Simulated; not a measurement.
# LiF (Fm-3m): Li_i (8-fold void), q = −1

How does the lattice of LiF (Fm-3m) respond to Li_i (8-fold void) at charge −1, and which states lie at the filling edge? The model is a cell of 54 host atoms with 1 Li put in.

Main program and level: unnamed code; plane-wave PAW DFT, PBEsol and HSE06; relaxation and single points of a defect supercell at fixed charge in a uniform background.

This is a report of a sequence of runs, with most program output left out.

## Step 1: The starting structure

The cell holds 55 atoms: 28 Li and 27 F. Its edges and angles: a = 8.499 Å, b = 8.499 Å, c = 8.499 Å, α = 60.0°, β = 60.0°, γ = 60.0°. It derives from LiF (space group Fm-3m). Nearest the centre at fractional (0.083, 0.750, 0.750): Li55 at 0.00 Å, Li17 at 1.73 Å, F54 at 1.73 Å, F16 at 1.73 Å, F12 at 1.73 Å, Li5 at 1.73 Å, Li13 at 1.73 Å, Li35 at 1.73 Å. The cell carries charge −1.

Structure file:

```xyz
55
Lattice="0.0000 6.0099 6.0099 6.0099 0.0000 6.0099 6.0099 6.0099 0.0000" Properties=species:S:1:pos:R:3 pbc="T T T"
Li    0.0000    0.0000    0.0000
F     2.0033    2.0033    2.0033
Li    2.0033    2.0033    0.0000
F     4.0066    4.0066    2.0033
Li    4.0066    4.0066    0.0000
F     6.0099    6.0099    2.0033
Li    2.0033    0.0000    2.0033
F     4.0066    2.0033    4.0066
Li    4.0066    2.0033    2.0033
F     6.0099    4.0066    4.0066
Li    6.0099    4.0066    2.0033
F     8.0132    6.0099    4.0066
Li    4.0066    0.0000    4.0066
F     6.0099    2.0033    6.0099
Li    6.0099    2.0033    4.0066
F     8.0132    4.0066    6.0099
Li    8.0132    4.0066    4.0066
F    10.0165    6.0099    6.0099
Li    0.0000    2.0033    2.0033
F     2.0033    4.0066    4.0066
Li    2.0033    4.0066    2.0033
F     4.0066    6.0099    4.0066
Li    4.0066    6.0099    2.0033
F     6.0099    8.0132    4.0066
Li    2.0033    2.0033    4.0066
F     4.0066    4.0066    6.0099
Li    4.0066    4.0066    4.0066
F     6.0099    6.0099    6.0099
Li    6.0099    6.0099    4.0066
F     8.0132    8.0132    6.0099
Li    4.0066    2.0033    6.0099
F     6.0099    4.0066    8.0132
Li    6.0099    4.0066    6.0099
F     8.0132    6.0099    8.0132
Li    8.0132    6.0099    6.0099
F    10.0165    8.0132    8.0132
Li    0.0000    4.0066    4.0066
F     2.0033    6.0099    6.0099
Li    2.0033    6.0099    4.0066
F     4.0066    8.0132    6.0099
Li    4.0066    8.0132    4.0066
F     6.0099   10.0165    6.0099
Li    2.0033    4.0066    6.0099
F     4.0066    6.0099    8.0132
Li    4.0066    6.0099    6.0099
F     6.0099    8.0132    8.0132
Li    6.0099    8.0132    6.0099
F     8.0132   10.0165    8.0132
Li    4.0066    4.0066    8.0132
F     6.0099    6.0099   10.0165
Li    6.0099    6.0099    8.0132
F     8.0132    8.0132   10.0165
Li    8.0132    8.0132    8.0132
F    10.0165   10.0165   10.0165
Li    9.0148    5.0082    5.0082
```

The host's dielectric constants go in as inputs: 2.09 for the electrons alone, 9.46 with the ions, from a response run on this crystal (DFPT, PBEsol) at that run's own cell.

The cell's shortest repeat is 8.5 Å.

## Step 2: Relaxing the atoms, PBEsol

Random displacements of about 0.05 Å break the site symmetry at the start, so that the relaxation can reach a distorted minimum if there is one. Forces are taken at one point at (¼, ¼, ¼). The cell holds 1 electron more than the neutral one, with a uniform background that keeps it neutral on the whole.

qm1.relax/input.yaml

```yaml
crystal:
  lattice:
    - [0.0, 2.00329385, 2.00329385]
    - [2.00329385, 0.0, 2.00329385]
    - [2.00329385, 2.00329385, 0.0]
  atoms:
    - { symbol: Li, position: [0.0, 0.0, 0.0] }
    - { symbol: F, position: [0.5, 0.5, 0.5] }
  supercell: [3, 3, 3]
  defects: [{ interstitial: { symbol: Li, position: [0.083333, 0.75, 0.75] } }]
total_charge: -1
basis:
  ecutwfc: 420
  xc_grid: 2
hamiltonian:
  xc: pbesol
  pseudopotentials: { kind: paw, paw: { folder: soft_1 }, xc_functional: pbe }
kpoints:
  mp_grid: { grid: [1, 1, 1], shift: [0.25, 0.25, 0.25] }
scf:
  occupations: { method: fixed }
  max_iter: 60
output:
  forces: true
  charged_corrections:
    epsilon: 2.09
    static_epsilon: 9.46
    defect_position: [0.083333, 0.75, 0.75]
relax:
  f_tol: 0.02
  max_steps: 60
  random_displacement: { amplitude: 0.05, seed: 2152 }
checkpoint:
  write: "../qm1.relax.run"
  compress: false
  write_wavefunctions: true
  write_every: 100000
```

Command:

```console
$ dft run input.yaml --threads 4 --pin off --max-ram 14131MiB --backend cpu --events-out ev --progress --plain --runs-dir out
```

Wall time 62 s (4 threads of Arm Neoverse V1, shared host); peak memory 0.8 GiB; 3.8 min of CPU time.

The steps of the relaxation:

| step | energy less that of the first step (eV) | largest force component (eV/Å) |
| --- | --- | --- |
| 1 | 0.0000 | 1.9100 |
| 2 | -1.0083 | 1.4326 |
| 3 | -2.2274 | 0.4656 |
| 4 | -2.4254 | 0.0212 |
| 5 | -2.4254 | 0.0211 |
| 6 | -2.4285 | 0.0453 |
| 7 | -2.4928 | 0.2762 |
| 8 | -2.6569 | 0.4881 |
| 9 | -2.6979 | 0.8131 |
| 10 | -2.8654 | 0.4053 |
| 11 | -2.9284 | 0.2096 |
| 12 | -2.9479 | 0.0991 |
| 13 | -3.0295 | 0.1700 |
| 14 | -2.9906 | 0.3688 |
| 15 | -3.0855 | 0.0667 |
| 16 | -3.1107 | 0.0305 |
| 17 | -3.1129 | 0.0074 |

Relaxation step 14 was tried and not accepted.

The atoms that moved most (Å, from the sites as typed, ahead of the random displacement, the mean shift of all atoms taken out):

| atom | dx | dy | dz | length |
| --- | --- | --- | --- | --- |
| Li17 | -0.601 | -0.599 | -0.599 | 1.038 |
| Li55 | -0.368 | -0.365 | -0.365 | 0.634 |
| F12 | 0.193 | 0.302 | 0.190 | 0.406 |
| F16 | 0.193 | 0.189 | 0.302 | 0.405 |
| F54 | 0.298 | 0.186 | 0.186 | 0.398 |
| F10 | -0.267 | -0.156 | -0.156 | 0.347 |
| F48 | -0.150 | -0.154 | -0.263 | 0.340 |
| F52 | -0.150 | -0.263 | -0.154 | 0.340 |

The largest force component ends at 0.0074 eV/Å, within the tolerance of 0.02 eV/Å. The energy fell by 3.11 eV, counted from the randomly displaced start.

Neighbours of Li55 at the end:

| atom | distance (Å) |
| --- | --- |
| F16 | 1.783 |
| F12 | 1.783 |
| F54 | 1.785 |
| Li17 | 2.139 |
| Li35 | 2.214 |
| Li5 | 2.215 |
| Li13 | 2.215 |
| F18 | 2.475 |

## Step 3: Relaxation, HSE06

A change of functional changes the forces, most of all where a carrier localises, so the structure is relaxed again under HSE06.

The sampling is now the zone centre alone.

qm1.hrelax/input.yaml

```yaml
crystal:
  checkpoint: "../qm1.relax.run"
  host: checkpoint
total_charge: -1
basis:
  ecutwfc: 420
  xc_grid: 2
hamiltonian:
  xc: hse06
  pseudopotentials: { kind: paw, paw: { folder: soft_1 } }
kpoints:
  mp_grid: { grid: [1, 1, 1] }
scf:
  occupations: { method: fixed }
  max_iter: 60
output:
  forces: true
  charged_corrections:
    epsilon: 2.09
    static_epsilon: 9.46
    defect_position: [0.083333, 0.75, 0.75]
relax:
  f_tol: 0.03
  max_steps: 40
  escape_saddle: false
checkpoint:
  read: "../qm1.relax.run"
  write: "../qm1.hrelax.run"
  compress: false
  write_wavefunctions: true
  write_every: 100000
```

Run time: 80 s. Hardware: 4 threads; peak memory 0.95 GiB.

Relaxation path:

| step | energy less that of the first step (eV) | largest force component (eV/Å) |
| --- | --- | --- |
| 1 | 0.0000 | 0.1224 |
| 2 | -0.0071 | 0.0703 |
| 3 | -0.0127 | 0.0182 |

The atoms that moved most (Å):

| atom | dx | dy | dz | length |
| --- | --- | --- | --- | --- |
| F18 | 0.013 | 0.013 | 0.013 | 0.023 |
| F46 | -0.013 | -0.013 | -0.013 | 0.022 |
| F54 | 0.013 | 0.012 | 0.012 | 0.021 |
| F16 | 0.012 | 0.011 | 0.012 | 0.020 |
| F52 | -0.012 | -0.012 | -0.011 | 0.020 |
| F48 | -0.012 | -0.011 | -0.012 | 0.020 |
| F12 | 0.012 | 0.012 | 0.011 | 0.020 |
| F10 | -0.012 | -0.012 | -0.011 | 0.020 |

The largest force component ends at 0.0182 eV/Å, within the tolerance of 0.03 eV/Å. The energy fell by 0.01 eV.

Neighbours of Li55 at the end:

| atom | distance (Å) |
| --- | --- |
| F16 | 1.786 |
| F12 | 1.786 |
| F54 | 1.788 |
| Li17 | 2.161 |
| Li35 | 2.207 |
| Li5 | 2.209 |
| Li13 | 2.209 |
| F18 | 2.487 |

## Step 4: Single point on the relaxed structure

This run also reports how far each state near the gap is spread.

qm1.hyb/input.yaml

```yaml
crystal:
  checkpoint: "../qm1.hrelax.run"
  host: checkpoint
total_charge: -1
basis:
  ecutwfc: 420
  xc_grid: 2
hamiltonian:
  xc: hse06
  pseudopotentials: { kind: paw, paw: { folder: soft_1 } }
kpoints:
  mp_grid: { grid: [1, 1, 1] }
scf:
  occupations: { method: fixed }
  max_iter: 60
output:
  forces: true
  charged_corrections:
    epsilon: 2.09
    static_epsilon: 9.46
    defect_position: [0.083333, 0.75, 0.75]
  eigenvalues: true
  eigenstates: { localisation: true }
  populations: true
checkpoint:
  read: "../qm1.hrelax.run"
  write: "../qm1.hyb.run"
  compress: false
  write_wavefunctions: false
  write_every: 100000
```

The job ended after 26 s (4 threads; peak memory 0.96 GiB).

States next to the filling edge at the first k-point, on the run's own zero (eigenstates.tsv). The participation number counts the atoms that a state is spread over, of 55; bands count from 0.

| spin | band | energy (eV) | occupation | participation | largest share on | share |
| --- | --- | --- | --- | --- | --- | --- |
| both | 131 | -0.481 | 2.00 | 17.4 | F30 | 0.10 |
| both | 132 | -0.426 | 2.00 | 14.2 | F10 | 0.11 |
| both | 133 | -0.386 | 2.00 | 11.0 | F54 | 0.17 |
| both | 134 | -0.385 | 2.00 | 11.0 | F12 | 0.13 |
| both | 135 | -0.285 | 2.00 | 16.0 | F10 | 0.11 |
| both | 136 | 9.139 | 2.00 | 10.9 | Li17 | 0.19 |
| both | 137 | 11.381 | 0.00 | 45.1 | F20 | 0.05 |
| both | 138 | 11.745 | 0.00 | 21.3 | Li3 | 0.09 |
| both | 139 | 11.745 | 0.00 | 21.3 | Li33 | 0.09 |
| both | 140 | 12.496 | 0.00 | 42.2 | F18 | 0.05 |
| both | 141 | 12.576 | 0.00 | 41.8 | F38 | 0.04 |

Under HSE06 at the zone centre alone, the highest filled state is spread over 11 of 55 atoms, and the lowest empty one, 2.24 eV above it, is spread over 45 of 55 atoms.

Valence electrons by atom (Löwdin), nearest atoms first, with the excess over far atoms of the same element, which can also hold differences between inequivalent host sites (the log counts sites from 0):

| atom | distance from the centre (Å) | electrons | excess |
| --- | --- | --- | --- |
| Li55 | 0.62 | 2.660 | 0.444 |
| F54 | 1.73 | 7.760 | 0.010 |
| F12 | 1.74 | 7.761 | 0.011 |
| F16 | 1.74 | 7.761 | 0.011 |
| F18 | 1.86 | 7.746 | -0.004 |
| Li13 | 1.89 | 2.223 | 0.008 |
| Li5 | 1.89 | 2.223 | 0.008 |
| Li35 | 1.90 | 2.223 | 0.008 |

## Step 5: Single point on the relaxed structure

The energy is taken again at one point at (¼, ¼, ¼), on the same structure.

The sampling is now one point at (¼, ¼, ¼).

qm1.hybq/input.yaml, as its differences from qm1.hyb/input.yaml of step 4:

```diff
@@ -11,3 +11,3 @@
 kpoints:
-  mp_grid: { grid: [1, 1, 1] }
+  mp_grid: { grid: [1, 1, 1], shift: [0.25, 0.25, 0.25] }
 scf:
@@ -22,7 +22,5 @@
   eigenvalues: true
-  eigenstates: { localisation: true }
-  populations: true
 checkpoint:
   read: "../qm1.hrelax.run"
-  write: "../qm1.hyb.run"
+  write: "../qm1.hybq.run"
   compress: false
```

It took 76 s on 4 threads; peak memory 1.1 GiB.

Under HSE06 at one point at (¼, ¼, ¼) the largest force component on this structure is 0.05 eV/Å. Filled and empty levels lie 2.30 eV apart.

From the caveats of place-levels on the HSE06 run of this state at one point at (¼, ¼, ¼), each cut to its opening words:

- charge −1: how wide its charge is, is not read beside other atoms or cores, and a band state would take no correction
- charge −1: its alignment with the host at atomic sites is doubtful: a part of the defect, Li at [0.9504, 0.6158, 0.6157], stands 2.79 Å off the defect's place or the [...]
- charge −1: its alignment with the host at atomic sites is doubtful: the mean over the far sites moves by -0.0833 eV from their farther parts to their nearer, more than [...]
- charge −1: its displacements don't fall off away from the defect: farther atoms stand 0.033 Å off the host's places

## Step 6: Results

```
charge                                                                 : −1
total moment                                                           : none, the run has no spin polarisation
energy gained in the first finished relaxation of this state as set up : 3.11 eV, from the start as set up
largest displacement from the places given at the start (HSE06)        : 1.06 Å, counted against the far atoms
neighbours of Li55 (HSE06)                                             : F 1.79, F 1.79, F 1.79, Li 2.16, Li 2.21, Li 2.21, Li 2.21 Å
correction by place-levels, image charge and alignment (HSE06)         : 0.17 eV
highest filled state at the first k-point                              : spread over 11 of 55 atoms
lowest empty state at the first k-point                                : 2.24 eV above it, spread over 45 of 55 atoms
```

What this shows: At charge −1 the cell relaxes by 3.11 eV from its start (a figure that depends in part on that start) in its first finished relaxation; after the last one (HSE06) atoms stand up to 1.06 Å from the places given at the start; at the first k-point the highest filled state is spread over 11 of 55 atoms and the lowest empty one lies 2.24 eV above it. place-levels (HSE06) holds charge −1 at 0 μB, and puts (0/−1) at 10.33 eV (no change of the lowest state) above the valence top, with a gap of 11.55 eV. The energy fell by 3.113 eV from the randomly displaced start; against the sites as typed, Li17 ends farthest off, by 1.04 Å, once the mean shift is taken out. Li55 ends 0.64 Å from where it was put, so the defect's name tells the start alone. Under HSE06, from the first step to the last the energy fell by 0.013 eV, and the largest move was 0.023 Å (F18 and 1 other atom alike). What this leaves open: one k-point off the zone centre stands for the whole zone; the images are only 8.5 Å apart.

[Logs are printed without paths, hosts, clocks, repeated set-up lines and the standing remarks that a program may print on its own settings, such as how far it seeks lower states.]

[Hosts, paths, dates, database ids (printed as entryN), source tags and the programs' standing remarks are cut or masked in the printed files.]

[A defect's name tells the site on which it was built; relaxed atoms can leave that site.]

[For some hosts the program warned that the k-mesh of the response run may be too coarse for force constants and the static dielectric constant; such warnings are not shown here.]
